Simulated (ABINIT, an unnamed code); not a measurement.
# Selenium (P3_121, 3 atoms a cell): one start, several treatments of the self-energy

How much does the gap of Selenium (P3_121, 3 atoms a cell) depend on the approximation to the self-energy?

Calculated with ABINIT 10.8.3; PBE and many-body steps on it, plane waves.

**What was measured.**

- Gap 1.68 eV: quasiparticle gap from dI/dV; STS; 78 K; film (ultrathin trigonal Se film on Te film) (“Selenium / Tellurium Two-Dimensional Structures: from Isovalent Se Dopants in Te to Atomically Thin Se Films”, 2023, arxiv:2307.02723).

- Gap 1.95 ± 0.04 eV: optical gap from Tauc plot, consistent with EQE derivative; UV-vis absorption; film (evaporated film annealed at 200 C for 2 min) (“Ultrathin high band gap solar cells with improved efficiencies from the world’s oldest photovoltaic material”, 2017, pmc:5613033).

## Step 1: The structure

The structure is trigonal, space group P3_121 (No. 152). The conventional cell has a = 4.366 Å, b = 4.366 Å, c = 4.954 Å, α = 90.00°, β = 90.00°, γ = 120.00°. Nearest to Se lie 2 Se at 2.37 Å.

The cell and positions come from the Crystallography Open Database and are kept as given unless a step says otherwise.

## Step 2: Empty states on the mesh, 3×3×4 mesh, 308 bands

This step: ABINIT 10.8.3; DFT, PBE, plane waves, norm-conserving pseudopotentials.

The sums over transitions need many empty states on a uniform mesh; this step solves for them.

The input, run.abi:

```
acell 3*1.0 Angstrom
rprim 
  4.366199999998 0.000000000000 0.000000000000
  -2.183099999999 3.781240118002 0.000000000000
  0.000000000000 0.000000000000 4.953600000000
ntypat 1
znucl 34
natom 3
typat 1 1 1
xred 
  0.225400000000 0.000000000000 0.333333333333
  0.000000000000 0.225400000000 0.666666666667
  0.774600000000 0.774600000000 -0.000000000000
pp_dirpath "pseudos"
pseudos "Se.upf"
ecut 48
ngkpt 3 3 4
nshiftk 1
shiftk 0 0 0
kptopt 1
chksymbreak 0
iscf -2
irdden 1
istwfk *1
nband 308
nbdbuf 28
tolwfr 1e-09
nstep 60
prtvol 0
indata_prefix "in"
outdata_prefix "out"
tmpdata_prefix "tmp"
```

Run with:

```
$ OMP_NUM_THREADS=1 mpirun -n 8 abinit run.abi > log
```

Numbers of over 12 decimals in the logs are rounded to 6 here.

Output:

```text
.Version 10.8.3 of ABINIT. v10.8.2 released Aug 2026.

 Symmetries : space group P3_1 2 1 (#152); Bravais hP (primitive hexag.)
[... echo of the input left out ...]
== DATASET  1 ==================================================================
-   mpi_nproc: 8, omp_nthreads: 1 (-1 if OMP is not activated)
-    --> not optimal distribution: autoparal keyword recommended in input file <--

--- !DatasetInfo
iteration_state: {dtset: 1, }
dimensions: {natom: 3, nkpt: 10, mband: 308, nsppol: 1, nspinor: 1, nspden: 1, mpw: 8799, }
cutoff_energies: {ecut:  48.0, pawecutdg:  -1.0, }
[...]
4.49964    4.49965    4.49975    4.52323    4.52818    4.52818    4.53087    4.55723
   4.56614    4.56615    4.56621    4.59139    4.59141    4.60599    4.60621    4.61115
   4.62251    4.62328    4.66301    4.66593
 prteigrs : prtvol=0 or 1, do not print more k-points.

== END DATASET(S) ==============================================================
================================================================================

 -outvars: echo values of variables after computation  --------
            nband         308
             nkpt          10
          spgroup         152
 [... the other variables as echoed above ...]

 Calculation completed.
```

The job ended after 3.4 min (8 MPI ranks of Arm Neoverse V2, shared host; peak memory 1.1 GiB; 27 min of CPU time).

This step gave:

* gap: 1.261 eV
* k of the valence top: 0.3333, 0.3333, 0.5
* k of the conduction bottom: 0.3333, 0.3333, 0.5
* least direct gap: 1.261 eV
* k points computed: 10
* lowest point of the top converged band, above the valence top: 111.0829 eV

On this mesh the gap is 1.261 eV.

The density comes from a self-consistent run that is not shown.

## Step 3: Screening, 3×3×4 mesh, 135 bands, screening to 141.5 eV

The RPA dielectric matrix is built and inverted for each q.

This step: RPA screening on PBE, plane waves, norm-conserving pseudopotentials.

run.abi, as its differences from that of step 2:

```diff
@@ -21,10 +21,11 @@
 chksymbreak 0
-iscf -2
-irdden 1
 istwfk *1
-nband 308
-nbdbuf 28
-tolwfr 1e-09
-nstep 60
-prtvol 0
+occopt 1
+irdwfk 1
+optdriver 3
+nband 135
+ecuteps 5.2
+inclvkb 2
+awtr 1
+symchi 1
 indata_prefix "in"
```

Output:

```text
.Version 10.8.3 of ABINIT. v10.8.2 released Aug 2026.

 Symmetries : space group P3_1 2 1 (#152); Bravais hP (primitive hexag.)
[... echo of the input left out ...]
== DATASET  1 ==================================================================
-   mpi_nproc: 8, omp_nthreads: 1 (-1 if OMP is not activated)

--- !DatasetInfo
iteration_state: {dtset: 1, }
dimensions: {natom: 3, nkpt: 10, mband: 135, nsppol: 1, nspinor: 1, nspden: 1, mpw: 8799, }
cutoff_energies: {ecut:  48.0, pawecutdg:  -1.0, }
electrons: {nelect:   7.20000000E+01, charge:   0.00000000E+00, occopt:   1.00000000E+00, tsmear:   1.00000000E-02, }

 SCREENING: Calculation of the susceptibility and dielectric matrices

 Based on a program developped by R.W. Godby, V. Olevano, G. Onida, and L. Reining.
 Incorporated in ABINIT by V. Olevano, G.-M. Rignanese, and M. Torrent.
.Using double precision arithmetic ; gwpc =  8

[... cell and pseudopotentials left out ...]
--------------------------------------------------------------------------------

 ==== K-mesh for the wavefunctions ====
 Number of points in the irreducible wedge :    10
[... list of points left out ...]
 Together with  6 symmetry operations and time-reversal symmetry
 yields    36 points in the full Brillouin Zone.

 ==== Q-mesh for the screening function ====
 Number of points in the irreducible wedge :    10
[... list of points left out ...]
 Together with  6 symmetry operations and time-reversal symmetry
 yields    36 points in the full Brillouin Zone.

 setmesh: FFT mesh size selected  =    32x   32x   45
          total number of points  =        46080

 vcoul_init : cutoff-mode = AUXILIARY_FUNCTION
 q-points for optical limit:   1
     1)      0.000010    0.000020    0.000030

- screening: taking advantage of time-reversal symmetry
- Maximum band index for partially occupied states nbvw = 36
- Remaining bands to be divided among processors   nbcw = 99
- Number of bands treated by each node ~12

 Number of electrons calculated from density =   72.0000; Expected =   72.0000
 average of density, n =  0.130460
 r_s =    1.2231
 omega_plasma =   34.8413 [eV]

 calculating chi0 at frequencies [eV] :
  1    0.000000E+00    0.000000E+00
  2    0.000000E+00    3.484128E+01

--------------------------------------------------------------------------------
  q-point number  1        q = ( 0.000000, 0.000000, 0.000000) [r.l.u.]
--------------------------------------------------------------------------------
[... chi0 elements left out ...]
 For q-point:  0.000010 0.000020 0.000030
  dielectric constant =  12.3850
  dielectric constant without local fields =  14.2942

  Average fulfillment of the sum rule on Im[epsilon] for q-point    1 :     29.67  [%]
[... wings left out ...]
  q-point number  2        q = ( 0.333333, 0.000000, 0.000000) [r.l.u.]
--------------------------------------------------------------------------------
[... chi0 elements left out ...]
  Average fulfillment of the sum rule on Im[epsilon] for q-point    2 :     32.24  [%]

 [... 8 further q-points ...]
```

The job ended after 91 s (8 MPI ranks; peak memory 4 GiB).

Numbers from this step:

```
ε∞ with local fields, on this mesh, along the program's q direction : 12.38
the same without local fields                                       : 14.29
plasma frequency                                                    : 34.84 eV
plane waves in the screening matrix                                 : 315
```

Local fields lower ε∞ by 13 %. On a Γ-centred mesh this coarse the value itself is usually too large, while a short band sum pulls it down.

## Step 4: G0W0, Godby-Needs plasmon pole

The self-energy is evaluated for the states that the input lists, and the levels follow from it, in one-shot runs by the linearised quasiparticle equation.

This step: G0W0 on PBE, plane waves, norm-conserving pseudopotentials.

run.abi, as its differences from that of step 3:

```diff
@@ -24,8 +24,17 @@
 irdwfk 1
-optdriver 3
+optdriver 4
 nband 135
+gwcalctyp 0
+ecutsigx 48
+symsigma 1
+nkptgw 2
+kptgw 
+  0.3333333333 0.3333333333 0.5000000000
+  0.0000000000 0.0000000000 0.0000000000
+bdgw 
+  35 39
+  34 38
 ecuteps 5.2
-inclvkb 2
-awtr 1
-symchi 1
+irdscr 1
+ppmodel 1
 indata_prefix "in"
```

Output:

```text
.Version 10.8.3 of ABINIT. v10.8.2 released Aug 2026.

 Symmetries : space group P3_1 2 1 (#152); Bravais hP (primitive hexag.)
[... echo of the input left out ...]
== DATASET  1 ==================================================================
-   mpi_nproc: 8, omp_nthreads: 1 (-1 if OMP is not activated)

--- !DatasetInfo
iteration_state: {dtset: 1, }
dimensions: {natom: 3, nkpt: 10, mband: 135, nsppol: 1, nspinor: 1, nspden: 1, mpw: 8799, }
cutoff_energies: {ecut:  48.0, pawecutdg:  -1.0, }
electrons: {nelect:   7.20000000E+01, charge:   0.00000000E+00, occopt:   1.00000000E+00, tsmear:   1.00000000E-02, }

 SIGMA: Calculation of the GW corrections

 Based on a program developped by R.W. Godby, V. Olevano, G. Onida, and L. Reining.
 Incorporated in ABINIT by V. Olevano, G.-M. Rignanese, and M. Torrent.
.Using double precision arithmetic ; gwpc =  8

[... cell and pseudopotentials left out ...]
--------------------------------------------------------------------------------

 ==== K-mesh for the wavefunctions ====
 Number of points in the irreducible wedge :    10
[... list of points left out ...]
 Together with  6 symmetry operations and time-reversal symmetry
 yields    36 points in the full Brillouin Zone.

 ==== Q-mesh for screening function ====
 Number of points in the irreducible wedge :    10
[... list of points left out ...]
 Together with  6 symmetry operations and time-reversal symmetry
 yields    36 points in the full Brillouin Zone.

 vcoul_init : cutoff-mode = AUXILIARY_FUNCTION
 q-points for optical limit:   1
     1)      0.000010    0.000020    0.000030
 setmesh: FFT mesh size selected  =    45x   45x   60
          total number of points  =       121500

 Number of electrons calculated from density =   72.0000; Expected =   72.0000
 average of density, n =  0.130460
 r_s =    1.2231
 omega_plasma =   34.8413 [eV]

 === KS Band Gaps ===
  >>>> For spin  1
   Minimum direct gap =   1.2613 [eV], located at k-point      :   0.3333  0.3333  0.5000
   Fundamental gap    =   1.2613 [eV], Top of valence bands at :   0.3333  0.3333  0.5000
                                       Bottom of conduction at :   0.3333  0.3333  0.5000
 SIGMA fundamental parameters:
 PLASMON POLE MODEL  1
 number of plane-waves for SigmaX                 8795
 number of plane-waves for SigmaC and W            315
 number of plane-waves for wavefunctions          8795
 number of bands                                   135
 number of independent spin polarizations            1
 number of spinorial components                      1
 number of k-points in IBZ                          10
 number of q-points in IBZ                          10
 number of symmetry operations                       6
 number of k-points in BZ                           36
 number of q-points in BZ                           36
 number of frequencies for dSigma/dE                 9
 frequency step for dSigma/dE [eV]                0.25
 number of omega for Sigma on real axis              0
 max omega for Sigma on real axis  [eV]           0.00
 zcut for avoiding poles [eV]                     0.10

 EPSILON^-1 parameters (SCR file):
 dimension of the eps^-1 matrix on file            315
 dimension of the eps^-1 matrix used               315
 number of plane-waves for wavefunctions          8795
 number of bands                                   135
 number of q-points in IBZ                          10
 number of frequencies                               2
 number of real frequencies                          1
 number of imag frequencies                          1

 matrix elements of self-energy operator (all in [eV])

 Perturbative Calculation

--- !SelfEnergy_ee
iteration_state: {dtset: 1, }
kpoint     : [   0.333,    0.333,    0.500, ]
spin       : 1
KS_gap     :    1.261
QP_gap     :    1.930
Delta_QP_KS:    0.669
data: !SigmaeeData |
     Band     E0 <VxcDFT>   SigX SigC(E0)      Z dSigC/dE  Sig(E)    E-E0       E
       35   4.066 -14.645 -16.399   1.560   0.785  -0.274 -14.798  -0.152   3.914
       36   4.066 -14.645 -16.399   1.560   0.785  -0.274 -14.798  -0.152   3.914
       37   5.327 -14.118 -10.310  -3.156   0.791  -0.264 -13.602   0.516   5.843
       38   7.003 -14.216  -9.793  -3.598   0.786  -0.273 -13.568   0.648   7.651
       39   7.003 -14.216  -9.793  -3.598   0.786  -0.273 -13.568   0.648   7.651

--- !SelfEnergy_ee
iteration_state: {dtset: 1, }
kpoint     : [   0.000,    0.000,    0.000, ]
spin       : 1
KS_gap     :    2.305
QP_gap     :    3.145
Delta_QP_KS:    0.840
data: !SigmaeeData |
     Band     E0 <VxcDFT>   SigX SigC(E0)      Z dSigC/dE  Sig(E)    E-E0       E
       34   2.240 -13.218 -16.259   2.575   0.771  -0.298 -13.577  -0.359   1.881
       35   2.240 -13.218 -16.259   2.575   0.771  -0.298 -13.577  -0.359   1.881
       36   3.873 -14.174 -16.657   2.164   0.779  -0.284 -14.422  -0.248   3.624
       37   6.177 -14.128  -9.811  -3.564   0.786  -0.272 -13.536   0.592   6.769
       38   6.177 -14.128  -9.811  -3.564   0.786  -0.272 -13.536   0.592   6.769

== END DATASET(S) ==============================================================
================================================================================

 -outvars: echo values of variables after computation  --------
           etotal      0.0000000000E+00
            nband         135
             nkpt          10
          spgroup         152
 [... the other variables as echoed above ...]

 Calculation completed.
```

It took 11 s on 8 MPI ranks; peak memory 2.4 GiB; 87 s of CPU time.

This step gave:

- G0W0 gap on the points computed: 1.929 eV
- starting gap on the mesh: 1.261 eV
- k of the valence top: 0.3333, 0.3333, 0.5
- k of the conduction bottom: 0.3333, 0.3333, 0.5
- Z at the valence top: 0.785
- Z at the conduction bottom: 0.791
- least direct G0W0 gap on the computed points: 1.929 eV

The gap on the mesh goes from 1.26 eV to 1.93 eV, a correction of +0.67 eV.

## Step 5: G0W0, Hybertsen-Louie plasmon pole

run.abi, as its differences from that of step 4:

```diff
@@ -38,3 +38,3 @@
 irdscr 1
-ppmodel 1
+ppmodel 2
 indata_prefix "in"
```

Output:

```text
.Version 10.8.3 of ABINIT. v10.8.2 released Aug 2026.

 Symmetries : space group P3_1 2 1 (#152); Bravais hP (primitive hexag.)
[... echo of the input left out ...]
== DATASET  1 ==================================================================
-   mpi_nproc: 8, omp_nthreads: 1 (-1 if OMP is not activated)

--- !DatasetInfo
iteration_state: {dtset: 1, }
dimensions: {natom: 3, nkpt: 10, mband: 135, nsppol: 1, nspinor: 1, nspden: 1, mpw: 8799, }
cutoff_energies: {ecut:  48.0, pawecutdg:  -1.0, }
electrons: {nelect:   7.20000000E+01, charge:   0.00000000E+00, occopt:   1.00000000E+00, tsmear:   1.00000000E-02, }

 SIGMA: Calculation of the GW corrections

 Based on a program developped by R.W. Godby, V. Olevano, G. Onida, and L. Reining.
 Incorporated in ABINIT by V. Olevano, G.-M. Rignanese, and M. Torrent.
.Using double precision arithmetic ; gwpc =  8

[... cell and pseudopotentials left out ...]
--------------------------------------------------------------------------------

 ==== K-mesh for the wavefunctions ====
 Number of points in the irreducible wedge :    10
[... list of points left out ...]
 Together with  6 symmetry operations and time-reversal symmetry
 yields    36 points in the full Brillouin Zone.

 ==== Q-mesh for screening function ====
 Number of points in the irreducible wedge :    10
[... list of points left out ...]
 Together with  6 symmetry operations and time-reversal symmetry
 yields    36 points in the full Brillouin Zone.

 vcoul_init : cutoff-mode = AUXILIARY_FUNCTION
 q-points for optical limit:   1
     1)      0.000010    0.000020    0.000030
 setmesh: FFT mesh size selected  =    45x   45x   60
          total number of points  =       121500

 Number of electrons calculated from density =   72.0000; Expected =   72.0000
[...]
number of omega for Sigma on real axis              0
 max omega for Sigma on real axis  [eV]           0.00
 zcut for avoiding poles [eV]                     0.10

 EPSILON^-1 parameters (SCR file):
 dimension of the eps^-1 matrix on file            315
 dimension of the eps^-1 matrix used               315
 number of plane-waves for wavefunctions          8795
 number of bands                                   135
 number of q-points in IBZ                          10
 number of frequencies                               2
 number of real frequencies                          1
 number of imag frequencies                          1

 matrix elements of self-energy operator (all in [eV])

 Perturbative Calculation

--- !SelfEnergy_ee
iteration_state: {dtset: 1, }
kpoint     : [   0.333,    0.333,    0.500, ]
spin       : 1
KS_gap     :    1.261
QP_gap     :    2.027
Delta_QP_KS:    0.766
data: !SigmaeeData |
     Band     E0 <VxcDFT>   SigX SigC(E0)      Z dSigC/dE  Sig(E)    E-E0       E
       35   4.066 -14.645 -16.399   1.052   0.874  -0.145 -15.259  -0.614   3.452
       36   4.066 -14.645 -16.399   1.052   0.874  -0.145 -15.259  -0.614   3.452
       37   5.327 -14.118 -10.310  -3.634   0.875  -0.142 -13.966   0.152   5.479
[...]
--- !SelfEnergy_ee
iteration_state: {dtset: 1, }
kpoint     : [   0.000,    0.000,    0.000, ]
spin       : 1
KS_gap     :    2.305
QP_gap     :    3.344
Delta_QP_KS:    1.040
data: !SigmaeeData |
     Band     E0 <VxcDFT>   SigX SigC(E0)      Z dSigC/dE  Sig(E)    E-E0       E
[...]
37   6.177 -14.128  -9.811  -3.989   0.874  -0.144 -13.842   0.286   6.464
       38   6.177 -14.128  -9.811  -3.989   0.874  -0.144 -13.842   0.286   6.464

== END DATASET(S) ==============================================================
================================================================================

 -outvars: echo values of variables after computation  --------
           etotal      0.0000000000E+00
            nband         135
             nkpt          10
          spgroup         152
 [... the other variables as echoed above ...]

 Calculation completed.
```

Run time: 11 s. Hardware: 8 MPI ranks; peak memory 2.3 GiB.

Numbers from this step:

```yaml
g0w0_gap_on_the_points_computed: 2.027 eV
starting_gap_on_the_mesh: 1.261 eV
k_of_the_valence_top: 0.3333, 0.3333, 0.5
k_of_the_conduction_bottom: 0.3333, 0.3333, 0.5
z_at_the_valence_top: 0.874
z_at_the_conduction_bottom: 0.875
least_direct_g0w0_gap_on_the_computed_points: 2.027 eV
```

Against G0W0 in ABINIT (3×3×4 mesh, 135 bands, screening to 141.5 eV, Godby-Needs plasmon pole), the gap moves by +0.098 eV.

(Continued in part 2 of 2.)

[Paths, hosts, dates, memory and timing lines, banners, echoed tables and standing remarks are left out of the program output.]

[Logs are printed without paths, hosts, clocks, repeated set-up lines and the standing remarks that a program may print on its own settings, such as how far it seeks lower states.]

[Runs of the session that timed out or met a known fault of the program may be left out.]

[Hosts, paths, dates, database ids (printed as entryN), source tags and the programs' standing remarks are cut or masked in the printed files.]

[G0W0 gaps are taken among the corrected bands and points alone; a level outside them can change the order at an edge.]

[Where the unnamed code stands beside ABINIT at settings called matched, ABINIT's density can come from a denser mesh and the files from another edition; pairs whose starting gaps differed by over 0.03 eV were left out, so agreement reads better than it is.]
